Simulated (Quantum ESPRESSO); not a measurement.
# AlP: deformation potentials from strained cells, part 2 of 3

What does a small strain do to the gap and valleys of AlP? The cell was relaxed beforehand at this level; its volume lies 2.5 % under that of the starting entry.

Quantum ESPRESSO 7.5; DFT LDA, scalar-relativistic, plane waves, PseudoDojo norm-conserving pseudopotentials.

So far. Step 2 (Ground state): At this level the gap is 1.83 eV on the k-mesh of the self-consistent run, which can miss the band edges. Step 3 (Effective masses): The refined gap is 1.789 eV, 41 meV under the value on the ground-state mesh, which misses an extremum.

## 9. Strained cell: along x, +1 %

File bands.in:

```
&control
  verbosity = 'high'
   calculation = 'bands'
   prefix = 'x'
   outdir = './tmp'
   pseudo_dir = './pseudo'
/
&system
  nbnd = 16
   ibrav = 0
   nat = 4
   ntyp = 2
   ecutwfc = 48.0
   occupations = 'fixed'
/
&electrons
  diago_full_acc = .true.
  diago_thr_init = 1.0d-9
   conv_thr = 1.0d-10
   mixing_beta = 0.7
   electron_maxstep = 100
/
ATOMIC_SPECIES
 Al     26.9815  Al.upf
 P      30.9738  P.upf
CELL_PARAMETERS angstrom
     3.867977033    0.000000000    0.000000000
    -1.933988516    3.316600368    0.000000000
     0.000000000    0.000000000    6.289820807
ATOMIC_POSITIONS crystal
 Al     0.333352458   0.666704918  -0.000281515
 Al     0.666647542   0.333295082   0.499718485
 P      0.332133684   0.664267370   0.375281515
 P      0.667866316   0.335732630   0.875281515
K_POINTS crystal
 8
   0.500000000  0.500000000  0.000000000 1
   0.000000000  0.500000000  0.000000000 1
   0.500000000  0.000000000  0.000000000 1
   0.500000000  0.500000000 -0.370019804 1
   0.000000000  0.500000000 -0.370019804 1
   0.500000000  0.000000000 -0.370019804 1
   0.333333333  0.333333333  0.000000000 1
   0.000000000  0.000000000  0.000000000 1
```

Command:

```console
OMP_NUM_THREADS=1 mpirun -n 4 pw.x -nk 4 -in bands.in > bands.out
```

The log of the run:

```text
[banner, memory and clock lines left out]
Program PWSCF v.7.5

     Atomic positions and unit cell read from directory:
     ./tmp/x.save/

     Message from routine setup:
     using ibrav=0 with symmetry is DISCOURAGED, use correct ibrav instead

     G-vector sticks info

     bravais-lattice index     =            0
     lattice parameter (alat)  =       7.3094  a.u.
     unit-cell volume          =     544.5176 (a.u.)^3
     number of atoms/cell      =            4
     number of atomic types    =            2
     number of electrons       =        16.00
[...]
k = 0.0000 0.5831 0.0000 (  3078 PWs)   bands (ev):

    -4.9783  -4.2513  -0.4361   0.4800   1.4370   2.7128   2.9424   4.0963
[...]
k = 0.5000 0.2916 0.0000 (  3074 PWs)   bands (ev):

[...]
k = 0.5000 0.8747-0.2275 (  3054 PWs)   bands (ev):

[...]
[... levels at further points cut ...]
          k = 0.0000 0.0000 0.0000 (  3015 PWs)   bands (ev):

    -6.6529  -4.9202  -0.6973   4.0138   4.0985   4.9339   4.9847   5.0461
     7.2854   8.2209   9.1239   9.2186   9.7110  10.7332  10.7957  12.0912

     XML data file, pseudopotentials, collected wavefunctions
```

The job ended after 2 s (4 MPI ranks of Arm Neoverse V1, shared host; peak memory 0.19 GiB).

From the highest filled level of the list; bands 1 to 8 are filled. Levels at the listed points:

| k1 | k2 | k3 | band 6 (eV) | band 7 (eV) | band 8 (eV) | band 9 (eV) | band 10 (eV) | band 11 (eV) |
| --- | --- | --- | --- | --- | --- | --- | --- | --- |
| 0.5 | 0.5 | 0 | -2.236 | -2.137 | -0.8615 | 1.788 | 3.301 | 3.929 |
| 0 | 0.5 | 0 | -2.333 | -2.104 | -0.9498 | 1.679 | 3.2 | 3.841 |
| 0.5 | 0 | 0 | -2.236 | -2.137 | -0.8615 | 1.788 | 3.301 | 3.929 |
| 0.5 | 0.5 | -0.37 | -1.913 | -1.414 | -1.39 | 1.949 | 2.224 | 3.542 |
| 0 | 0.5 | -0.37 | -2.009 | -1.483 | -1.404 | 1.911 | 2.125 | 3.5 |
| 0.5 | 0 | -0.37 | -1.913 | -1.414 | -1.39 | 1.949 | 2.224 | 3.542 |
| 0.3333 | 0.3333 | 0 | -2.693 | -2.686 | -2.512 | 2.055 | 5.995 | 6.092 |
| 0 | 0 | 0 | -0.1122 | -0.0614 | 0 | 2.239 | 3.175 | 4.078 |

## 10. Ground state of the strained cell: along x, -1 %

The same strain reversed: the difference of the two runs gives the linear term.

The cell differs from the one that the last finished run ended in (a 3.868 → 3.791 Å, b 3.839 → 3.820 Å, γ 120.2 → 119.8°).

File relax.in:

```
&control
   calculation = 'relax'
   prefix = 'x'
   outdir = './tmp'
   pseudo_dir = './pseudo'
   tprnfor = .true.
   tstress = .true.
   forc_conv_thr = 1.5d-04
   etot_conv_thr = 1.0d-06
   nstep = 40
/
&system
   ibrav = 0
   nat = 4
   ntyp = 2
   ecutwfc = 48.0
   occupations = 'fixed'
   nbnd = 10
/
&electrons
   conv_thr = 1.0d-10
   mixing_beta = 0.7
   electron_maxstep = 100
/
&ions
/
ATOMIC_SPECIES
 Al     26.9815  Al.upf
 P      30.9738  P.upf
CELL_PARAMETERS angstrom
     3.791383428    0.000000000    0.000000000
    -1.895691714    3.316600368    0.000000000
     0.000000000    0.000000000    6.289820807
ATOMIC_POSITIONS crystal
 Al     0.333333333   0.666666667   0.000130265
 Al     0.666666667   0.333333333   0.500130265
 P      0.333333333   0.666666667   0.374869735
 P      0.666666667   0.333333333   0.874869735
K_POINTS automatic
 6 6 4 0 0 0
```

Command:

```console
OMP_NUM_THREADS=1 mpirun -n 4 pw.x -nk 4 -in relax.in > relax.out
```

The log of the run:

```text
[banner, memory and clock lines left out]
Program PWSCF v.7.5

     Message from routine setup:
     using ibrav=0 with symmetry is DISCOURAGED, use correct ibrav instead

     G-vector sticks info

     bravais-lattice index     =            0
     lattice parameter (alat)  =       7.1647  a.u.
     unit-cell volume          =     533.7351 (a.u.)^3
     number of atoms/cell      =            4
     number of atomic types    =            2
     number of electrons       =        16.00
[...]
bfgs converged in  11 scf cycles and  10 bfgs steps
     (criteria: energy <  1.0E-06 Ry, force <  1.5E-04 Ry/Bohr)

     End of BFGS Geometry Optimization

     Final energy             =     -37.4469540080 Ry

     File ./tmp/x.bfgs deleted, as requested
Begin final coordinates

ATOMIC_POSITIONS (crystal)
[...]
P                0.3345916530        0.6691833071        0.3744723081
P                0.6654083470        0.3308166929        0.8744723081
End final coordinates

     XML data file, charge density, pseudopotentials, collected wavefunctions
[key lines of the parts left out:]
!    total energy              =     -37.44695401 Ry
convergence has been achieved in   6 iterations
```

The job ended after 39 s (4 MPI ranks; peak memory 0.19 GiB).

The steps of the relaxation:

| step | energy less that of the first step (eV) | largest force (eV/Å) |
| --- | --- | --- |
| 1 | 0.0000 | 0.1000 |
| 2 | -0.0006 | 0.0608 |
| 3 | -0.0009 | 0.0188 |
| 4 | -0.0009 | 0.0052 |
| 5 | -0.0009 | 0.0060 |
| 6 | -0.0009 | 0.0063 |
| 7 | -0.0009 | 0.0065 |
| 8 | -0.0009 | 0.0063 |
| 9 | -0.0009 | 0.0058 |
| 10 | -0.0009 | 0.0047 |
| 11 | -0.0010 | 0.0027 |

The relaxed structure:

```cif
data_structure
_symmetry_space_group_name_H-M 'P 1'
_symmetry_Int_Tables_number 1
_cell_length_a 3.7914
_cell_length_b 3.8201
_cell_length_c 6.2898
_cell_angle_alpha 90.000
_cell_angle_beta 90.000
_cell_angle_gamma 119.751
_cell_volume 79.09
loop_
_atom_site_label
_atom_site_type_symbol
_atom_site_fract_x
_atom_site_fract_y
_atom_site_fract_z
_atom_site_occupancy
Al1 Al 0.33330 0.66659 0.00053 1
Al2 Al 0.66670 0.33341 0.50053 1
P3 P 0.33459 0.66918 0.37447 1
P4 P 0.66541 0.33082 0.87447 1
```

The relaxation ends 0.2 meV an atom lower, with a largest force of 0.0027 eV/Å.

## 11. Strained cell: along x, -1 %

bands.in: that of step 9 with these lines changed.

```diff
@@ -26,10 +26,10 @@
 CELL_PARAMETERS angstrom
-     3.867977033    0.000000000    0.000000000
-    -1.933988516    3.316600368    0.000000000
+     3.791383428    0.000000000    0.000000000
+    -1.895691714    3.316600368    0.000000000
      0.000000000    0.000000000    6.289820807
 ATOMIC_POSITIONS crystal
- Al     0.333352458   0.666704918  -0.000281515
- Al     0.666647542   0.333295082   0.499718485
- P      0.332133684   0.664267370   0.375281515
- P      0.667866316   0.335732630   0.875281515
+ Al     0.333296523   0.666593046   0.000527692
+ Al     0.666703477   0.333406954   0.500527692
+ P      0.334591653   0.669183307   0.374472308
+ P      0.665408347   0.330816693   0.874472308
 K_POINTS crystal
```

Command:

```console
OMP_NUM_THREADS=1 mpirun -n 4 pw.x -nk 4 -in bands.in > bands.out
```

The log of the run:

```text
[banner, memory and clock lines left out]
Program PWSCF v.7.5

     Atomic positions and unit cell read from directory:
     ./tmp/x.save/

     Message from routine setup:
     using ibrav=0 with symmetry is DISCOURAGED, use correct ibrav instead

     G-vector sticks info

     bravais-lattice index     =            0
     lattice parameter (alat)  =       7.1647  a.u.
     unit-cell volume          =     533.7351 (a.u.)^3
     number of atoms/cell      =            4
     number of atomic types    =            2
     number of electrons       =        16.00
[...]
k = 0.0000 0.5716 0.0000 (  2998 PWs)   bands (ev):

    -4.8758  -4.1450  -0.3529   0.5555   1.5388   3.0258   3.0417   4.4058
[...]
k = 0.5000 0.2858 0.0000 (  3012 PWs)   bands (ev):

[...]
k = 0.5000 0.8574-0.2230 (  3000 PWs)   bands (ev):

[...]
[... levels at further points cut ...]
          k = 0.0000 0.0000 0.0000 (  2985 PWs)   bands (ev):

    -6.5754  -4.8295  -0.6221   4.2440   4.3362   5.0673   5.2041   5.2713
     7.6502   8.5348   9.3872   9.4806   9.8855  10.9872  11.0470  12.3267

     XML data file, pseudopotentials, collected wavefunctions
```

Elapsed: 1.9 s, on 4 MPI ranks; peak memory 0.19 GiB; 7.3 s of CPU time.

From the highest filled level of the list; bands 1 to 8 are filled. Levels at the listed points:

| k1 | k2 | k3 | band 6 (eV) | band 7 (eV) | band 8 (eV) | band 9 (eV) | band 10 (eV) | band 11 (eV) |
| --- | --- | --- | --- | --- | --- | --- | --- | --- |
| 0.5 | 0.5 | 0 | -2.333 | -2.207 | -0.959 | 1.717 | 3.184 | 3.847 |
| 0 | 0.5 | 0 | -2.245 | -2.23 | -0.8655 | 1.829 | 3.279 | 3.948 |
| 0.5 | 0 | 0 | -2.333 | -2.207 | -0.959 | 1.717 | 3.184 | 3.847 |
| 0.5 | 0.5 | -0.37 | -2.01 | -1.506 | -1.487 | 1.871 | 2.152 | 3.473 |
| 0 | 0.5 | -0.37 | -1.908 | -1.519 | -1.389 | 1.905 | 2.253 | 3.511 |
| 0.5 | 0 | -0.37 | -2.01 | -1.506 | -1.487 | 1.871 | 2.152 | 3.473 |
| 0.3333 | 0.3333 | 0 | -2.783 | -2.776 | -2.624 | 1.944 | 6.037 | 6.105 |
| 0 | 0 | 0 | -0.204 | -0.0672 | 0 | 2.379 | 3.264 | 4.116 |

## 12. Ground state of the strained cell: along z, +1 %

A stretch along z gives the potentials and stresses for that axis.

The cell differs from the one that the last finished run ended in (a 3.791 → 3.830 Å, b 3.820 → 3.830 Å, c 6.290 → 6.353 Å, γ 119.8 → 120.0°).

relax.in: that of step 10 with these lines changed.

```diff
@@ -30,5 +30,5 @@
 CELL_PARAMETERS angstrom
-     3.791383428    0.000000000    0.000000000
-    -1.895691714    3.316600368    0.000000000
-     0.000000000    0.000000000    6.289820807
+     3.829680231    0.000000000    0.000000000
+    -1.914840115    3.316600368    0.000000000
+     0.000000000    0.000000000    6.352719015
 ATOMIC_POSITIONS crystal
```

Command:

```console
OMP_NUM_THREADS=1 mpirun -n 4 pw.x -nk 4 -in relax.in > relax.out
```

The log of the run:

```text
[banner, memory and clock lines left out]
Program PWSCF v.7.5

     Message from routine setup:
     using ibrav=0 with symmetry is DISCOURAGED, use correct ibrav instead

     G-vector sticks info

     bravais-lattice index     =            0
     lattice parameter (alat)  =       7.2370  a.u.
     unit-cell volume          =     544.5176 (a.u.)^3
     number of atoms/cell      =            4
     number of atomic types    =            2
     number of electrons       =        16.00
[...]
bfgs converged in   5 scf cycles and   4 bfgs steps
     (criteria: energy <  1.0E-06 Ry, force <  1.5E-04 Ry/Bohr)

     End of BFGS Geometry Optimization

     Final energy             =     -37.4469330785 Ry

     File ./tmp/x.bfgs deleted, as requested
Begin final coordinates

ATOMIC_POSITIONS (crystal)
[...]
P                0.3333333330        0.6666666670        0.3741542353
P                0.6666666670        0.3333333330        0.8741542353
End final coordinates

     XML data file, charge density, pseudopotentials, collected wavefunctions
[key lines of the parts left out:]
!    total energy              =     -37.44693308 Ry
convergence has been achieved in   2 iterations
```

It took 12 s on 4 MPI ranks; peak memory 0.19 GiB.

## 13. Strained cell: along z, +1 %

bands.in: that of step 11 with these lines changed.

```diff
@@ -26,10 +26,10 @@
 CELL_PARAMETERS angstrom
-     3.791383428    0.000000000    0.000000000
-    -1.895691714    3.316600368    0.000000000
-     0.000000000    0.000000000    6.289820807
+     3.829680231    0.000000000    0.000000000
+    -1.914840115    3.316600368    0.000000000
+     0.000000000    0.000000000    6.352719015
 ATOMIC_POSITIONS crystal
- Al     0.333296523   0.666593046   0.000527692
- Al     0.666703477   0.333406954   0.500527692
- P      0.334591653   0.669183307   0.374472308
- P      0.665408347   0.330816693   0.874472308
+ Al     0.333333333   0.666666667   0.000845765
+ Al     0.666666667   0.333333333   0.500845765
+ P      0.333333333   0.666666667   0.374154235
+ P      0.666666667   0.333333333   0.874154235
 K_POINTS crystal
```

Command:

```console
OMP_NUM_THREADS=1 mpirun -n 4 pw.x -nk 4 -in bands.in > bands.out
```

The log of the run:

```text
[banner, memory and clock lines left out]
Program PWSCF v.7.5

     Atomic positions and unit cell read from directory:
     ./tmp/x.save/

     Message from routine setup:
     using ibrav=0 with symmetry is DISCOURAGED, use correct ibrav instead

     G-vector sticks info

     bravais-lattice index     =            0
     lattice parameter (alat)  =       7.2370  a.u.
     unit-cell volume          =     544.5176 (a.u.)^3
     number of atoms/cell      =            4
     number of atomic types    =            2
     number of electrons       =        16.00
[...]
k = 0.0000 0.5774 0.0000 (  3066 PWs)   bands (ev):

    -4.9736  -4.2675  -0.4642   0.4263   1.4217   2.8404   2.9045   4.1633
[...]
k = 0.5000 0.2887 0.0000 (  3066 PWs)   bands (ev):

[...]
k = 0.5000 0.8660-0.2231 (  3056 PWs)   bands (ev):

[...]
[... levels at further points cut ...]
          k = 0.0000 0.0000 0.0000 (  3021 PWs)   bands (ev):

    -6.6513  -4.9734  -0.7348   4.1365   4.1365   4.8481   5.0522   5.0522
     7.4417   8.1504   9.2406   9.2406   9.6285  10.7917  10.7917  12.2099

     XML data file, pseudopotentials, collected wavefunctions
```

Wall time 1.7 s (4 MPI ranks); peak memory 0.19 GiB; 6.4 s of CPU time.

From the highest filled level of the list; bands 1 to 8 are filled. Levels at the listed points:

| k1 | k2 | k3 | band 6 (eV) | band 7 (eV) | band 8 (eV) | band 9 (eV) | band 10 (eV) | band 11 (eV) |
| --- | --- | --- | --- | --- | --- | --- | --- | --- |
| 0.5 | 0.5 | 0 | -2.212 | -2.148 | -0.8889 | 1.819 | 3.22 | 3.839 |
| 0 | 0.5 | 0 | -2.212 | -2.148 | -0.8889 | 1.819 | 3.22 | 3.839 |
| 0.5 | 0 | 0 | -2.212 | -2.148 | -0.8889 | 1.819 | 3.22 | 3.839 |
| 0.5 | 0.5 | -0.37 | -1.899 | -1.478 | -1.395 | 1.885 | 2.225 | 3.503 |
| 0 | 0.5 | -0.37 | -1.899 | -1.478 | -1.395 | 1.885 | 2.225 | 3.503 |
| 0.5 | 0 | -0.37 | -1.899 | -1.478 | -1.395 | 1.885 | 2.225 | 3.503 |
| 0.3333 | 0.3333 | 0 | -2.697 | -2.697 | -2.556 | 2.005 | 5.987 | 5.987 |
| 0 | 0 | 0 | -0.2041 | 0 | 0 | 2.39 | 3.098 | 4.189 |

## 14. Ground state of the strained cell: along z, -1 %

The same strain reversed: the difference of the two runs gives the linear term.

The cell differs from the one that the last finished run ended in (c 6.353 → 6.227 Å).

relax.in: that of step 12 with these lines changed.

```diff
@@ -32,3 +32,3 @@
     -1.914840115    3.316600368    0.000000000
-     0.000000000    0.000000000    6.352719015
+     0.000000000    0.000000000    6.226922599
 ATOMIC_POSITIONS crystal
```

Command:

```console
OMP_NUM_THREADS=1 mpirun -n 4 pw.x -nk 4 -in relax.in > relax.out
```

The log of the run:

```text
[banner, memory and clock lines left out]
Program PWSCF v.7.5

     Message from routine setup:
     using ibrav=0 with symmetry is DISCOURAGED, use correct ibrav instead

     G-vector sticks info

     bravais-lattice index     =            0
     lattice parameter (alat)  =       7.2370  a.u.
     unit-cell volume          =     533.7351 (a.u.)^3
     number of atoms/cell      =            4
     number of atomic types    =            2
     number of electrons       =        16.00
[...]
bfgs converged in   4 scf cycles and   3 bfgs steps
     (criteria: energy <  1.0E-06 Ry, force <  1.5E-04 Ry/Bohr)

     End of BFGS Geometry Optimization

     Final energy             =     -37.4469554747 Ry

     File ./tmp/x.bfgs deleted, as requested
Begin final coordinates

ATOMIC_POSITIONS (crystal)
[...]
P                0.3333333330        0.6666666670        0.3756969965
P                0.6666666670        0.3333333330        0.8756969965
End final coordinates

     XML data file, charge density, pseudopotentials, collected wavefunctions
[key lines of the parts left out:]
!    total energy              =     -37.44695547 Ry
convergence has been achieved in   5 iterations
```

Wall time 11 s (4 MPI ranks); peak memory 0.19 GiB.

The relaxation ends 0.3 meV an atom lower, with a largest force of 1.2e-4 eV/Å.

(Continued in part 3 of 3.)

[Launcher and loader lines and one remark on files are left out of these logs.]

[Logs are printed without paths, hosts, clocks, repeated set-up lines and the standing remarks that a program may print on its own settings, such as how far it seeks lower states.]

[Hosts, paths, dates, database ids (printed as entryN), source tags and the programs' standing remarks are cut or masked in the printed files.]
